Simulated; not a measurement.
**Sn2SeS (model structure) sheet: optical absorption**

Wanted: the polarisability per area and the absorbance of a Sn2SeS (model structure) sheet. The cell was made here by substitution or stacking, whether or not such a phase is known.

Method: DFT, PBE, plane-wave PAW, default files, scalar-relativistic, independent-particle optical response without local fields.

Report form: the programs' logs are mostly left out.

## 1. The structure

The cell holds 4 atoms: 2 Sn, 1 Se and 1 S. Cell: a = 4.454 Å, b = 4.097 Å, c = 29.813 Å, α = 90.0°, β = 90.0°, γ = 90.0°. The S of the upper face replaced by Se in a single layer of SnS. Vacuum lies along c. The height across the vacuum is the one that the program set for its solve, not the one typed.

## 2. Relaxation

Spectra hang on bond lengths, so the cell is first brought to its minimum.

This step: DFT, PBE, plane-wave PAW, default files, scalar-relativistic, relaxation.

File input.yaml:

```yaml
crystal:
  lattice:
    - [4.45389549, 0.0, 0.0]
    - [0.0, 4.09729611, 0.0]
    - [0.0, 0.0, 18.92544]
  atoms:
    - { symbol: Sn, position: [0.0, 0.0, 0.57942667] }
    - { symbol: Sn, position: [0.5, 0.5, 0.42057333] }
    - { symbol: Se, position: [0.5991, 0.5, 0.56130328] }
    - { symbol: S, position: [0.0991, 0.0, 0.43869672] }
  periodic: [true, true, false]
kpoints:
  mp_grid: { grid: [6, 7, 1] }
scf:
  occupations: { method: fermi_dirac, width: 0.05 }
hamiltonian:
  xc: pbe
  pseudopotentials: { kind: paw }
output:
  forces: true
  stress: true
relax:
  f_tol: 0.02
  max_steps: 50
  cell: {}
```

Started as:

```
$ dft run input.yaml --threads 4 --pin off --max-ram 8192MiB --backend cpu --events-out ev --progress --plain --runs-dir out
```

The job ended after 38 s (4 threads of Intel Xeon Platinum 8488C (Sapphire Rapids), shared host; peak memory 0.96 GiB; 2.4 min of CPU time).

With the open boundary the program solves in a cell lengthened to 29.8 Å along the normal; volumes below are of that cell.

Step by step:

```tsv
step	energy less that of the first step (eV)	largest force component (eV/Å)	volume (Å³)
1	0.0000	0.5084	544.05
2	-0.0481	0.3326	548.59
3	-0.0653	0.1392	550.95
4	-0.0723	0.0417	551.16
5	-0.0734	0.0205	550.83
6	-0.0743	0.0175	551.07
7	-0.0746	0.0134	550.96
8	-0.0749	0.0093	550.23
9*	-0.0751	0.0092	550.23
```

Relaxation steps marked * repeat the geometry before them on a plane-wave basis chosen anew for their cell, so energy and pressure can jump there.

The run keeps the 2 symmetry operations that it works with, so distortions that break them were not tested.

```tsv
cell as run	before	after	change
a (Å)	4.454	4.413	-0.9 %
b (Å)	4.097	4.182	+2.1 %
```

The atoms that moved most (Å, along periodic axes as changes of fractional coordinates times the final cell, across vacuum about the mean position):

```tsv
atom	dx	dy	dz	length
Sn1	0.132	0.000	-0.133	0.188
Se3	-0.066	0.000	0.107	0.126
Sn2	-0.031	0.000	0.075	0.081
S4	-0.035	0.000	-0.049	0.060
```

The relaxation ends with a largest force component of 0.0092 eV/Å.

## 3. Ground state and bands

First the ground state: is it a metal or has it a gap?

This step: DFT, PBE, plane-wave PAW, default files, scalar-relativistic, ground state.

File input.yaml:

```yaml
crystal:
  lattice:
    - [4.4133488213, 0.0, 0.0]
    - [0.0, 4.1818810384, 0.0]
    - [0.0, 0.0, 29.8127387099]
  atoms:
    - { symbol: Sn, position: [0.0299105333, 0.0, 0.3633517484] }
    - { symbol: Sn, position: [0.4930804, 0.5, 0.2695098318] }
    - { symbol: Se, position: [0.5841014977, 0.5, 0.3598982699] }
    - { symbol: S, position: [0.0911075691, 0.0, 0.276861179] }
  periodic: [true, true, false]
kpoints:
  mp_grid: { grid: [6, 7, 1] }
  band_path:
    path:
      - [0.0, 0.0, 0.0]
      - [-0.5, 0.0, 0.0]
      - [-0.5, -0.5, 0.0]
      - [0.0, -0.5, 0.0]
      - [0.0, 0.0, 0.0]
      - [-0.5, -0.5, 0.0]
    npoints: 12
scf:
  occupations: { method: fermi_dirac, width: 0.05 }
  n_extra_bands: 8
hamiltonian:
  xc: pbe
  pseudopotentials: { kind: paw }
output:
  forces: true
  stress: true
  populations: true
  write_bands: true
  write_density: true
  write_potential: true
  elf: true
  volumetric_format: npy
```

Elapsed: 14 s, on 4 threads; peak memory 1.3 GiB; 54 s of CPU time.

Read-outs, printed or worked out from the files:

- free energy: -18421.1525 eV
- Fermi energy: -3.963 eV
- gap by band count: 1.301 eV
- electrons: 50
- symmetry operations: 2
- gap on the path: 1.171 eV
- least direct gap on the path: 1.259 eV

There is a gap, 1.17 eV on the path, so no carriers' term is needed. The cell is left with forces up to 0.01 eV/Å after its relaxation.

The electronic bands at the labelled points (eV, zero at the Fermi level; v1 is the highest filled band, c1 the lowest empty one):

```tsv
point	v4	v3	v2	v1	c1	c2	c3	c4
Γ	-3.55	-2.30	-2.29	-0.95	1.08	2.50	3.28	3.50
halfway	-2.89	-2.12	-1.37	-1.15	1.47	1.56	2.58	2.70
X	-2.69	-2.04	-1.12	-0.65	1.08	1.08	1.92	2.31
halfway	-3.04	-2.71	-1.90	-1.70	2.03	2.23	3.06	3.23
S	-3.76	-3.75	-2.28	-1.99	2.73	2.98	3.89	4.03
halfway	-3.02	-2.92	-1.94	-1.85	1.99	2.04	3.04	3.10
Y	-2.60	-2.23	-1.37	-0.81	0.77	1.14	1.63	2.11
halfway	-3.02	-2.22	-1.42	-1.19	1.45	1.65	2.39	2.85
Γ	-3.55	-2.30	-2.29	-0.95	1.08	2.50	3.28	3.50
halfway	-3.12	-2.21	-1.73	-0.89	1.26	1.98	2.13	3.39
S	-3.76	-3.75	-2.28	-1.99	2.73	2.98	3.89	4.03
```

ELF in the ca plane at fractional y = 0.000, with atoms of Sn and S within 0.2 Å of it. It is the smooth field of the valence electrons, not physical close to the nuclei.

Values, 7 rows by 16 columns, each cell a mean:
```
0.00 0.00 0.00 0.00 0.04 0.48 0.86 0.76 0.29 0.18 0.49 0.46 0.06 0.00 0.00 0.00
0.00 0.00 0.00 0.00 0.00 0.11 0.43 0.33 0.15 0.26 0.28 0.10 0.01 0.00 0.00 0.00
0.00 0.00 0.00 0.00 0.00 0.01 0.05 0.04 0.05 0.10 0.05 0.01 0.00 0.00 0.00 0.00
0.00 0.00 0.00 0.00 0.00 0.03 0.16 0.15 0.04 0.07 0.04 0.01 0.00 0.00 0.00 0.00
0.00 0.00 0.00 0.00 0.01 0.20 0.66 0.60 0.18 0.30 0.37 0.13 0.01 0.00 0.00 0.00
0.00 0.00 0.00 0.00 0.05 0.52 0.68 0.70 0.36 0.28 0.59 0.55 0.07 0.00 0.00 0.00
0.00 0.00 0.00 0.00 0.08 0.65 0.58 0.64 0.34 0.03 0.50 0.69 0.13 0.00 0.00 0.00
```
Atoms in or near the plane, at fractional coordinates: Sn at (0.36, 0.03), S at (0.28, 0.09).

Electrostatic potential energy in the ca plane at fractional y = 0.000, with atoms of Sn and S within 0.2 Å of it. With pseudopotentials it is smooth inside the atoms' cores, unlike the true potential.

Values in eV, 7 rows by 16 columns, each cell a mean:
```
  0   0   0   0   0   0 -12 -10 -13 -12 -11  -1   0   0   0   0
  0   0   0   0   0   0  -1  -1  -4 -11  -4   0   0   0   0   0
  0   0   0   0   0   0  -1  -1  -1  -2  -1   0   0   0   0   0
  0   0   0   0   0  -1  -1  -1  -1  -1   0   0   0   0   0   0
  0   0   0   0   0  -1  -6  -5  -3  -6  -2   0   0   0   0   0
  0   0   0   0   0  -2 -20 -18 -11 -16  -9  -1   0   0   0   0
  0   0   0   0   0  -2 -22 -20 -14   0 -12  -1   0   0   0   0
```
Atoms in or near the plane, at fractional coordinates: Sn at (0.36, 0.03), S at (0.28, 0.09).

## 4. Spectrum

The spectrum is a sum over vertical transitions between filled and empty bands at the fixed density, so many empty bands are needed.

This step: DFT, PBE, plane-wave PAW, default files, scalar-relativistic, independent-particle optical response without local fields.

input.yaml, the sections that differ from step 3:

```yaml
kpoints:
  mp_grid: { grid: [6, 7, 1] }
scf:
  occupations: { method: fixed }
output:
  optics:
    e_range: [0, 10]
    de: 0.05
    sigma: 0.1
    nscf_kmesh: { grid: [12, 12, 1] }
    bands: { spectra_wanted_up_to: 10 }
# crystal, hamiltonian: as in step 3
```

The job ended after 1.7 min (4 threads; peak memory 2.6 GiB; 6.8 min of CPU time).

This step gave:

- static polarisability along x: 7.882 Å
- onset (0.5 % absorbance, or the direct gap if higher): 1.259 eV
- strongest absorbance peak: 2.206 eV
- peak absorbance: 24.60 %
- least direct gap on the mesh: 1.259 eV
- bands summed: 76
- spectra valid up to: 14.72 eV
- program's estimate of the k-sum error in Im epsilon: 0.08 %
- electrons in the f-sum: 20.94

The absorbance of the free sheet has structure finer than the step of the table below, so its rows give means over 0.25 eV, whole bins alone (the curve runs from 0 to 10 eV). Peaks (eV: height): E ∥ x 2.200: 24.6, 2.900: 19.2, 3.550: 16.7, 8.000: 9.81; E ∥ y 2.200: 22.3, 2.900: 19.4, 3.550: 16.7, 7.900: 10.4.

Table of absorbance of the free sheet by photon energy; means over each step:

```tsv
photon energy (eV)	E ∥ x (%)	E ∥ y (%)
0.75	0	0
1.00	0.0300	9.3e-4
1.25	2.18	0.423
1.50	3.66	4.87
1.75	3.40	6.23
2.00	11.3	9.92
2.25	22.0	20.4
2.50	16.9	17.6
2.75	14.4	16.5
3.00	17.3	16.7
3.25	12.5	12.0
3.50	15.1	15.4
3.75	12.7	14.1
4.00	10.7	11.6
4.25	10.7	11.0
4.50	9.42	9.35
4.75	8.20	8.79
5.00	8.18	9.11
5.25	7.58	8.15
5.50	6.64	7.48
5.75	6.63	7.73
6.00	6.76	8.62
6.25	7.55	7.85
6.50	7.43	8.64
6.75	7.71	8.26
7.00	6.95	6.43
7.25	6.65	5.78
7.50	6.95	6.22
7.75	6.00	6.94
8.00	9.18	9.04
8.25	7.73	7.26
8.50	7.41	7.35
8.75	7.75	7.67
9.00	7.03	6.09
9.25	6.14	5.50
9.50	5.84	4.88
9.75	5.00	4.30
```

The Im polarisability per area has structure finer than the step of the table below, so its rows give means over 0.5 eV, whole bins alone (the curve runs from 0 to 10 eV). Peaks (eV: height): E ∥ x 2.20: 24.0, 2.90: 13.1; E ∥ y 2.20: 21.0, 2.90: 13.2, 3.55: 8.96.

Im polarisability per area against photon energy; means over each step:

```tsv
photon energy (eV)	E ∥ x (Å)	E ∥ y (Å)
0.5	0	0
1.0	0.344	0.0191
1.5	3.74	4.53
2.0	11.7	10.6
2.5	13.2	13.8
3.0	10.1	10.2
3.5	7.36	7.56
4.0	4.88	5.41
4.5	3.71	3.71
5.0	2.76	3.07
5.5	2.08	2.36
6.0	1.96	2.37
6.5	1.99	2.26
7.0	1.65	1.57
7.5	1.51	1.36
8.0	1.77	1.78
8.5	1.49	1.50
9.0	1.33	1.18
9.5	1.00	0.853
```

The Re polarisability per area by photon energy:

```tsv
photon energy (eV)	E ∥ x (Å)	E ∥ y (Å)
0.00	7.88	7.94
0.25	7.97	8.02
0.50	8.26	8.29
0.75	8.83	8.81
1.00	10.0	9.77
1.25	13.1	12.1
1.50	9.85	14.3
1.75	12.6	10.7
2.00	18.5	15.7
2.25	3.52	5.85
2.50	-1.20	1.01
2.75	2.19	2.11
3.00	-2.86	-3.53
3.25	-2.21	-1.75
3.50	-0.929	-0.510
3.75	-3.47	-3.17
4.00	-2.82	-3.10
4.25	-2.36	-2.83
4.50	-2.78	-2.70
4.75	-2.34	-2.05
5.00	-1.91	-2.04
5.25	-2.03	-1.98
5.50	-1.72	-1.72
5.75	-1.31	-1.31
6.00	-1.13	-1.32
6.25	-1.10	-1.45
6.50	-1.02	-1.16
6.75	-1.28	-1.93
7.00	-1.44	-1.76
7.25	-0.757	-1.22
7.50	-1.26	-1.04
7.75	-0.621	-0.586
8.00	-0.922	-1.52
8.25	-1.23	-1.19
8.50	-1.14	-1.28
8.75	-1.14	-1.44
9.00	-1.36	-1.59
9.25	-1.28	-1.40
9.50	-1.31	-1.38
9.75	-1.17	-1.26
10.00	-1.13	-1.17
```

## 5. Static response with local fields

A static field by perturbation theory: the induced potential is included, and the Born charges come with it.

This step: DFT, PBE, plane-wave PAW, default files, scalar-relativistic, static field response by perturbation theory with local fields.

Edit input.yaml of step 4 so:

```diff
@@ -18,8 +18,2 @@
   pseudopotentials: { kind: paw }
-output:
-  optics:
-    e_range: [0, 10]
-    de: 0.05
-    sigma: 0.1
-    nscf_kmesh: { grid: [12, 12, 1] }
-    bands: { spectra_wanted_up_to: 10 }
+dielectric: {}
```

Wall time 1.7 min (4 threads); peak memory 2.5 GiB; 6.6 min of CPU time.

Read-outs, printed or worked out from the files:

```
static polarisability along x : 7.367 Å
```

Polarisability per area with local fields (Å):

```
7.37 0.00 0.00
0.00 7.54 0.00
0.00 0.00 0.43
```

Diagonal elements. Born, by row:

```tsv
atom	Z*xx (e)	Z*yy (e)	Z*zz (e)
Sn1	4.475	4.506	0.244
Sn2	2.942	3.875	0.269
Se3	-4.166	-4.2	-0.256
S4	-3.25	-4.181	-0.257
```

The principal values of the polarisability per area with local fields are 0.43, 7.37 and 7.54 Å.

## 6. Summary of results

```
gap on the path                                                   : 1.17 eV
least direct gap on the path                                      : 1.26 eV
static polarisability along x                                     : 7.88 Å
onset (0.5 % absorbance, or the direct gap if higher)             : 1.26 eV
strongest absorbance peak                                         : 2.21 eV
peak absorbance                                                   : 24.6 %
static polarisability along x (static response with local fields) : 7.37 Å
```

At this level (PBE, independent particles) the Sn2SeS sheet has a static in-plane polarisability of 7.88 Å (7.37 Å with local fields) and absorbs 23.4 % of green light at normal incidence (E ∥ x). The gap is indirect (1.17 eV), so absorption without phonons can begin only at the direct gap of 1.26 eV. Lines 0.1 eV wide carry a tail of absorption under the direct gap, past the threshold already at 1.16 eV. In the base run the highest peak of the absorbance is 24.6 % of normally incident light, at 2.21 eV (E ∥ x, up to 10 eV). With local fields and the functional's kernel the static response is 7.37 against 7.88 for independent particles (-7 %). In the base spectrum excitons and phonon-assisted transitions are missing, and so are local fields; PBE gaps are as a rule too small, which pulls the onset down and the polarisability up. In the base run ε includes the program's bounded estimate of what the bands above those summed add. Spin-orbit coupling is left out although heavy atoms are present. In the base run the cell is 29.8 Å high, and the in-plane polarisability is (ε − 1) times that height over 4π; a run in another cell uses its own height.

[Logs are printed without paths, hosts, clocks, repeated set-up lines and the standing remarks that a program may print on its own settings, such as how far it seeks lower states.]

[Hosts, paths, dates, database ids (printed as entryN), source tags and the programs' standing remarks are cut or masked in the printed files.]
